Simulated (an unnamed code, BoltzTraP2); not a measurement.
# Band extrema and thermoelectric coefficients of PbS, part 2 of 4

Wanted: the gap, valleys, effective masses and constant-relaxation-time transport of PbS.

unnamed code; DFT LDA, scalar-relativistic, plane waves, PAW.

So far, gap on the ground-state mesh (eV): step 2 (a first look on a coarse mesh) 1.97; step 3 (relaxation) 1.81; step 4 (tight relaxation) 1.81. The relaxed cell has a = 4.121, c = 11.286 Å (conventional setting).

**5. Band mesh and path**

A mesh of 6×14×14 points at fixed density shows where the extrema lie and feeds the interpolation.

File input.yaml:

```yaml
crystal:
  lattice:
    - [11.2855600394, 0.0, 0.0]
    - [0.0, 2.9140939507, 2.9140941383]
    - [0.0, -2.9140939507, 2.9140941383]
  atoms:
    - { symbol: Pb, position: [0.6245754127, 0.26046767, 0.76046767] }
    - { symbol: Pb, position: [0.3754245873, 0.76046767, 0.26046767] }
    - { symbol: S, position: [0.6097630425, 0.76053233, 0.26053233] }
    - { symbol: S, position: [0.3902369575, 0.26053233, 0.76053233] }
kpoints:
  mp_grid: { grid: [4, 6, 6] }
  band_path:
    path:
      - [[0.0, 0.0, 0.0], [0.0, 0.0, 0.5], [0.0, 0.5, 0.50000003], [0.0, 0.0, 0.0], [0.5, 0.0, 0.0], [0.5, 0.0, 0.5], [0.5, 0.5, 0.50000003], [0.5, 0.0, 0.0]]
      - [[0.0, 0.0, 0.5], [0.5, 0.0, 0.5]]
      - [[0.0, 0.5, 0.50000003], [0.5, 0.5, 0.50000003]]
    npoints: 8
hamiltonian:
  xc: lda
scf:
  occupations: { method: gaussian, width: 0.01 }
  n_extra_bands: 10
output:
  eigenvalues: true
  boltztrap: { nscf_kmesh: [6, 14, 14] }
checkpoint:
  read: start.run
  write: ck
  compress: false
  write_wavefunctions: false
  write_every: 100000
```

On the command line:

```
dft run input.yaml --threads 2 --pin off --max-ram 5120MiB --backend cpu --events-out ev --progress --plain --runs-dir out
```

Numbers of over 12 decimals in the logs are rounded to 6 here.

Output:

```text
[...]
Crystal: 4 atoms, lattice volume = 191.673 Å³
Basis set: ecut = 420 eV, 3725 PW (Γ)
Bands: 30, of which v1, the nominal top of the filled ones, is band 20 counted from 1 (19 counted from 0)
Symmetry: 4 space group operations
[...]
k-points: 39 of 144 (time reversal used)
[...]
SCF iter   3: F=-24945.379045 eV  HF=-24945.379045 eV  |F-HF|=4.37e-11  |Δ(HF+E_count)|=  8.73e-11  Δρ=2.28e-7  dr2=7.52e-11  ethr=1.00e-12  ⟨swp⟩=1.0  Hψ=2524  notcnv=0
SCF 1 converged in 3 iterations: F = -24945.379045 eV  dr2 = 7.52e-11
[...]
NSCF: frozen V_eff on 75 k-points
[...]
SCF converged after 3 iterations
Free energy (F): -24945.379045 eV
[...]
Internal energy: -24945.379045 eV  (E = F + TS)
E sigma→0 (E₀):  -24945.379045 eV
Fermi energy:    2.750725 eV
[...]
--- Band table (eV; the first three rows and the last of 39) ---
  k-point 0: bands = [... 16 lower, -0.8499, 0.3147, 0.3147, 1.6711, 3.7933, 5.6673, 6.5913, 7.4207, ... 6 higher]
  k-point 1: bands = [... 16 lower, -0.4865, 0.5018, 0.8629, 1.5716, 3.9099, 5.6519, 5.9837, 6.4591, ... 6 higher]
  k-point 2: bands = [... 16 lower, 0.1744, 0.8744, 1.2725, 1.8470, 3.9714, 4.4016, 5.1023, 5.2509, ... 6 higher]
  k-point 38: bands = [... 16 lower, -1.2152, -1.2152, 0.3635, 0.3635, 6.0340, 6.0340, 7.1493, 7.1493, ... 6 higher]
```

Elapsed: 45 s, on 2 threads of Intel Xeon Platinum 8488C (Sapphire Rapids), shared host; peak memory 0.87 GiB.

Electronic bands along the path, in eV, zero at the Fermi level of the run; v1 is the highest filled band, c1 the lowest empty one:

| point | v4 | v3 | v2 | v1 | c1 | c2 | c3 | c4 |
| --- | --- | --- | --- | --- | --- | --- | --- | --- |
| Γ | -3.60 | -2.44 | -2.44 | -1.08 | 1.04 | 2.92 | 3.84 | 4.67 |
| halfway | -2.89 | -2.06 | -1.39 | -1.33 | 1.35 | 2.03 | 2.97 | 3.25 |
| X | -1.98 | -1.98 | -0.96 | -0.96 | 1.09 | 1.09 | 2.10 | 2.10 |
| halfway | -2.74 | -2.74 | -2.35 | -2.35 | 2.28 | 2.28 | 3.41 | 3.41 |
| M | -3.97 | -3.97 | -2.39 | -2.39 | 3.31 | 3.31 | 4.43 | 4.43 |
| halfway | -3.25 | -1.97 | -1.84 | -0.97 | 1.28 | 2.28 | 2.29 | 3.40 |
| Γ | -3.60 | -2.44 | -2.44 | -1.08 | 1.04 | 2.92 | 3.84 | 4.67 |
| halfway | -3.60 | -2.44 | -2.44 | -1.08 | 0.97 | 3.23 | 3.84 | 4.67 |
| Z | -3.60 | -2.44 | -2.44 | -1.08 | 0.90 | 3.77 | 3.84 | 4.29 |
| halfway | -2.89 | -2.06 | -1.39 | -1.33 | 1.24 | 2.03 | 2.97 | 3.25 |
| R | -1.98 | -1.98 | -0.96 | -0.96 | 1.09 | 1.09 | 2.10 | 2.10 |
| halfway | -2.74 | -2.74 | -2.35 | -2.35 | 2.25 | 2.25 | 3.42 | 3.42 |
| A | -3.97 | -3.97 | -2.39 | -2.39 | 3.28 | 3.28 | 4.40 | 4.40 |
| halfway | -3.25 | -1.97 | -1.84 | -0.97 | 1.24 | 2.24 | 2.29 | 3.56 |
| Z | -3.60 | -2.44 | -2.44 | -1.08 | 0.90 | 3.77 | 3.84 | 4.29 |
| jump to X | -1.98 | -1.98 | -0.96 | -0.96 | 1.09 | 1.09 | 2.10 | 2.10 |
| halfway | -1.98 | -1.98 | -0.96 | -0.96 | 1.09 | 1.09 | 2.10 | 2.10 |
| R | -1.98 | -1.98 | -0.96 | -0.96 | 1.09 | 1.09 | 2.10 | 2.10 |
| jump to M | -3.97 | -3.97 | -2.39 | -2.39 | 3.31 | 3.31 | 4.43 | 4.43 |
| halfway | -3.97 | -3.97 | -2.39 | -2.39 | 3.29 | 3.29 | 4.41 | 4.41 |
| A | -3.97 | -3.97 | -2.39 | -2.39 | 3.28 | 3.28 | 4.40 | 4.40 |

On this path the gap is direct, 1.52 eV, with the valence top between Z and R and the conduction bottom between Z and R.

**6. Search between mesh points**

An extremum need not lie on a mesh point. Small steps around each candidate give slope and curvature, and a Newton step moves towards the true extremum.

input.yaml, the sections that differ from step 5:

```yaml
kpoints:
  mp_grid: { grid: [4, 6, 6] }
output:
  eigenvalues: true
  eigenstates:
    kpoints:
      - [-0.5, 0.0, 0.428571429]
      - [-0.416666667, 0.0, 0.428571429]
      - [-0.5, 0.021517865, 0.407053563]
      - [-0.5, 0.021517867, 0.450089295]
      - [-0.441074435, 0.015215429, 0.413356]
      - [-0.441074435, -0.015215429, 0.443786857]
      - [-0.441074435, 0.01521543, 0.443786858]
      - [-0.441074435, -0.01521543, 0.413355999]
      [... 68 more points cut here ...]
# crystal, hamiltonian, scf, checkpoint: as in step 5
```

Output:

```text
[...]
Crystal: 4 atoms, lattice volume = 191.673 Å³
Basis set: ecut = 420 eV, 3725 PW (Γ)
Bands: 30, of which v1, the nominal top of the filled ones, is band 20 counted from 1 (19 counted from 0)
Symmetry: 4 space group operations
[...]
k-points: 39 of 144 (time reversal used)
[...]
SCF iter   3: F=-24945.379045 eV  HF=-24945.379045 eV  |F-HF|=4.37e-11  |Δ(HF+E_count)|=  8.73e-11  Δρ=2.28e-7  dr2=7.52e-11  ethr=1.00e-12  ⟨swp⟩=1.0  Hψ=2524  notcnv=0
SCF 1 converged in 3 iterations: F = -24945.379045 eV  dr2 = 7.52e-11
[...]
SCF converged after 3 iterations
Free energy (F): -24945.379045 eV
[...]
Internal energy: -24945.379045 eV  (E = F + TS)
E sigma→0 (E₀):  -24945.379045 eV
Fermi energy:    2.750725 eV
[...]
--- Band table (eV; the first three rows and the last of 39) ---
  k-point 0: bands = [... 16 lower, -0.8499, 0.3147, 0.3147, 1.6711, 3.7933, 5.6673, 6.5913, 7.4207, ... 6 higher]
  k-point 1: bands = [... 16 lower, -0.4865, 0.5018, 0.8629, 1.5716, 3.9099, 5.6519, 5.9837, 6.4591, ... 6 higher]
  k-point 2: bands = [... 16 lower, 0.1744, 0.8744, 1.2725, 1.8470, 3.9714, 4.4016, 5.1023, 5.2509, ... 6 higher]
  k-point 38: bands = [... 16 lower, -1.2152, -1.2152, 0.3635, 0.3635, 6.0340, 6.0340, 7.1493, 7.1493, ... 6 higher]
```

Wall time 19 s (2 threads); peak memory 0.56 GiB; 37 s of CPU time.

**7. Locating the extrema**

input.yaml, the sections that differ from step 6:

```yaml
output:
  eigenvalues: true
  eigenstates:
    kpoints:
      - [-0.5, 5.0e-09, 0.423479734]
      - [-0.472222222, 5.0e-09, 0.423479734]
      - [-0.5, 0.007172627, 0.416307112]
      - [-0.5, 0.007172627, 0.430652356]
      - [-0.480358145, 0.005071814, 0.418407925]
      - [-0.480358145, -0.005071805, 0.428551544]
      - [-0.480358145, 0.005071815, 0.428551544]
      - [-0.480358145, -0.005071805, 0.418407924]
      [... 68 more points cut here ...]
# crystal, kpoints, hamiltonian, scf, checkpoint: as in step 6
```

Output:

```text
[...]
Crystal: 4 atoms, lattice volume = 191.673 Å³
Basis set: ecut = 420 eV, 3725 PW (Γ)
Bands: 30, of which v1, the nominal top of the filled ones, is band 20 counted from 1 (19 counted from 0)
Symmetry: 4 space group operations
[...]
k-points: 39 of 144 (time reversal used)
[...]
--- Band table (eV; the first three rows and the last of 39) ---
  k-point 0: bands = [... 16 lower, -0.8499, 0.3147, 0.3147, 1.6711, 3.7933, 5.6673, 6.5913, 7.4207, ... 6 higher]
  k-point 1: bands = [... 16 lower, -0.4865, 0.5018, 0.8629, 1.5716, 3.9099, 5.6519, 5.9837, 6.4591, ... 6 higher]
  k-point 2: bands = [... 16 lower, 0.1744, 0.8744, 1.2725, 1.8470, 3.9714, 4.4016, 5.1023, 5.2509, ... 6 higher]
  k-point 38: bands = [... 16 lower, -1.2152, -1.2152, 0.3635, 0.3635, 6.0340, 6.0340, 7.1493, 7.1493, ... 6 higher]
[key lines of the parts left out:]
SCF converged after 3 iterations
Free energy (F): -24945.379045 eV
Fermi energy:    2.750725 eV
```

Wall time 19 s (2 threads); peak memory 0.55 GiB; 37 s of CPU time.

**8. Curvature at the band edges**

The curvature is taken from levels at small steps around each extremum, in 13 directions and at two step lengths.

input.yaml, the sections that differ from step 7:

```yaml
output:
  eigenvalues: true
  eigenstates:
    kpoints:
      - [-0.5, 5.0e-09, 0.422317062]
      - [-0.485630779, 5.0e-09, 0.422317062]
      - [-0.5, 0.003710345, 0.418606722]
      - [-0.5, 0.003710345, 0.426027402]
      - [-0.489839426, 0.002623611, 0.419693456]
      - [-0.489839426, -0.002623601, 0.424940668]
      - [-0.489839426, 0.002623611, 0.424940669]
      - [-0.489839426, -0.002623602, 0.419693456]
      [... 257 more points cut here ...]
# crystal, kpoints, hamiltonian, scf, checkpoint: as in step 7
```

Output:

```text
[...]
Crystal: 4 atoms, lattice volume = 191.673 Å³
Basis set: ecut = 420 eV, 3725 PW (Γ)
Bands: 30, of which v1, the nominal top of the filled ones, is band 20 counted from 1 (19 counted from 0)
Symmetry: 4 space group operations
[...]
k-points: 39 of 144 (time reversal used)
[...]
SCF iter   3: F=-24945.379045 eV  HF=-24945.379045 eV  |F-HF|=4.37e-11  |Δ(HF+E_count)|=  8.73e-11  Δρ=2.28e-7  dr2=7.52e-11  ethr=1.00e-12  ⟨swp⟩=1.0  Hψ=2524  notcnv=0
SCF 1 converged in 3 iterations: F = -24945.379045 eV  dr2 = 7.52e-11
[...]
SCF converged after 3 iterations
Free energy (F): -24945.379045 eV
[...]
Internal energy: -24945.379045 eV  (E = F + TS)
E sigma→0 (E₀):  -24945.379045 eV
Fermi energy:    2.750725 eV
[...]
--- Band table (eV; the first three rows and the last of 39) ---
  k-point 0: bands = [... 16 lower, -0.8499, 0.3147, 0.3147, 1.6711, 3.7933, 5.6673, 6.5913, 7.4207, ... 6 higher]
  k-point 1: bands = [... 16 lower, -0.4865, 0.5018, 0.8629, 1.5716, 3.9099, 5.6519, 5.9837, 6.4591, ... 6 higher]
  k-point 2: bands = [... 16 lower, 0.1744, 0.8744, 1.2725, 1.8470, 3.9714, 4.4016, 5.1023, 5.2509, ... 6 higher]
  k-point 38: bands = [... 16 lower, -1.2152, -1.2152, 0.3635, 0.3635, 6.0340, 6.0340, 7.1493, 7.1493, ... 6 higher]
```

It took 47 s on 2 threads; peak memory 0.97 GiB; 94 s of CPU time.

This step gave:

* gap: 1.471 eV
* least direct gap at the extrema: 1.478 eV

Principal masses from central differences at 0.008 and 0.03 1/Å; none where several bands meet, where no mass tensor could be fitted or where the gap at the point is too small for a parabola; further search points (duplicates, points on the flank of a listed extremum, points without a mass tensor) are left out. Band extrema:

| band | point | k1 | k2 | k3 | valleys in the zone | degeneracy | E - E_VBM (eV) | direct gap there (eV) | m1 (m_e) | m2 (m_e) | m3 (m_e) | DOS mass of one valley (m_e) | conductivity mass (m_e) | non-parabolicity (1/eV) |
| --- | --- | --- | --- | --- | --- | --- | --- | --- | --- | --- | --- | --- | --- | --- |
| conduction | (-0.5,0,0.42) | -0.5 | 0 | 0.4223 | 4 | 1 | 1.471 | 1.478 | 0.135 | 0.15 | 54.3 | 1.03 | 0.213 | - |
| conduction | Z | -0.5 | 0 | 0 | 1 | 1 | 1.571 | 1.983 | 0.982 | 2.22 | 2.22 | 1.69 | 1.56 | - |
| valence | (-0.5,0,0.41) | -0.5 | 0 | 0.4109 | 4 | 1 | 0 | 1.479 | - | - | - | - | - | - |

Cartesian directions of the cell. Directional masses, by row:

| band | point | branch from the edge | offset from the edge (eV) | m along 100 (m_e) | m along 010 (m_e) | m along 001 (m_e) | m along 110 (m_e) | m along 101 (m_e) | m along 011 (m_e) | m along 111 (m_e) |
| --- | --- | --- | --- | --- | --- | --- | --- | --- | --- | --- |
| conduction | (-0.5,0,0.42) | 1 | 0 | - | 0.143 | 0.143 | 0.284 | 0.284 | 0.135 | 0.203 |
| conduction | Z | 1 | 0 | 0.983 | 2.22 | 2.22 | 1.36 | 1.36 | 2.22 | 1.56 |
| valence | (-0.5,0,0.41) | 1 | 0 | - | 0.147 | 0.147 | 0.294 | 0.294 | 0.122 | 0.182 |

The refined gap is 1.471 eV, 334 meV under the value on the ground-state mesh, which misses an extremum. Spin–orbit coupling is left out, and with these heavy atoms it can move the edges and change the masses.

(Part 2 of 4 ends here.)

[Launcher and loader lines and one remark on files are left out of these logs.]

[Logs are printed without paths, hosts, clocks, repeated set-up lines and the standing remarks that a program may print on its own settings, such as how far it seeks lower states.]

[Hosts, paths, dates, database ids (printed as entryN), source tags and the programs' standing remarks are cut or masked in the printed files.]
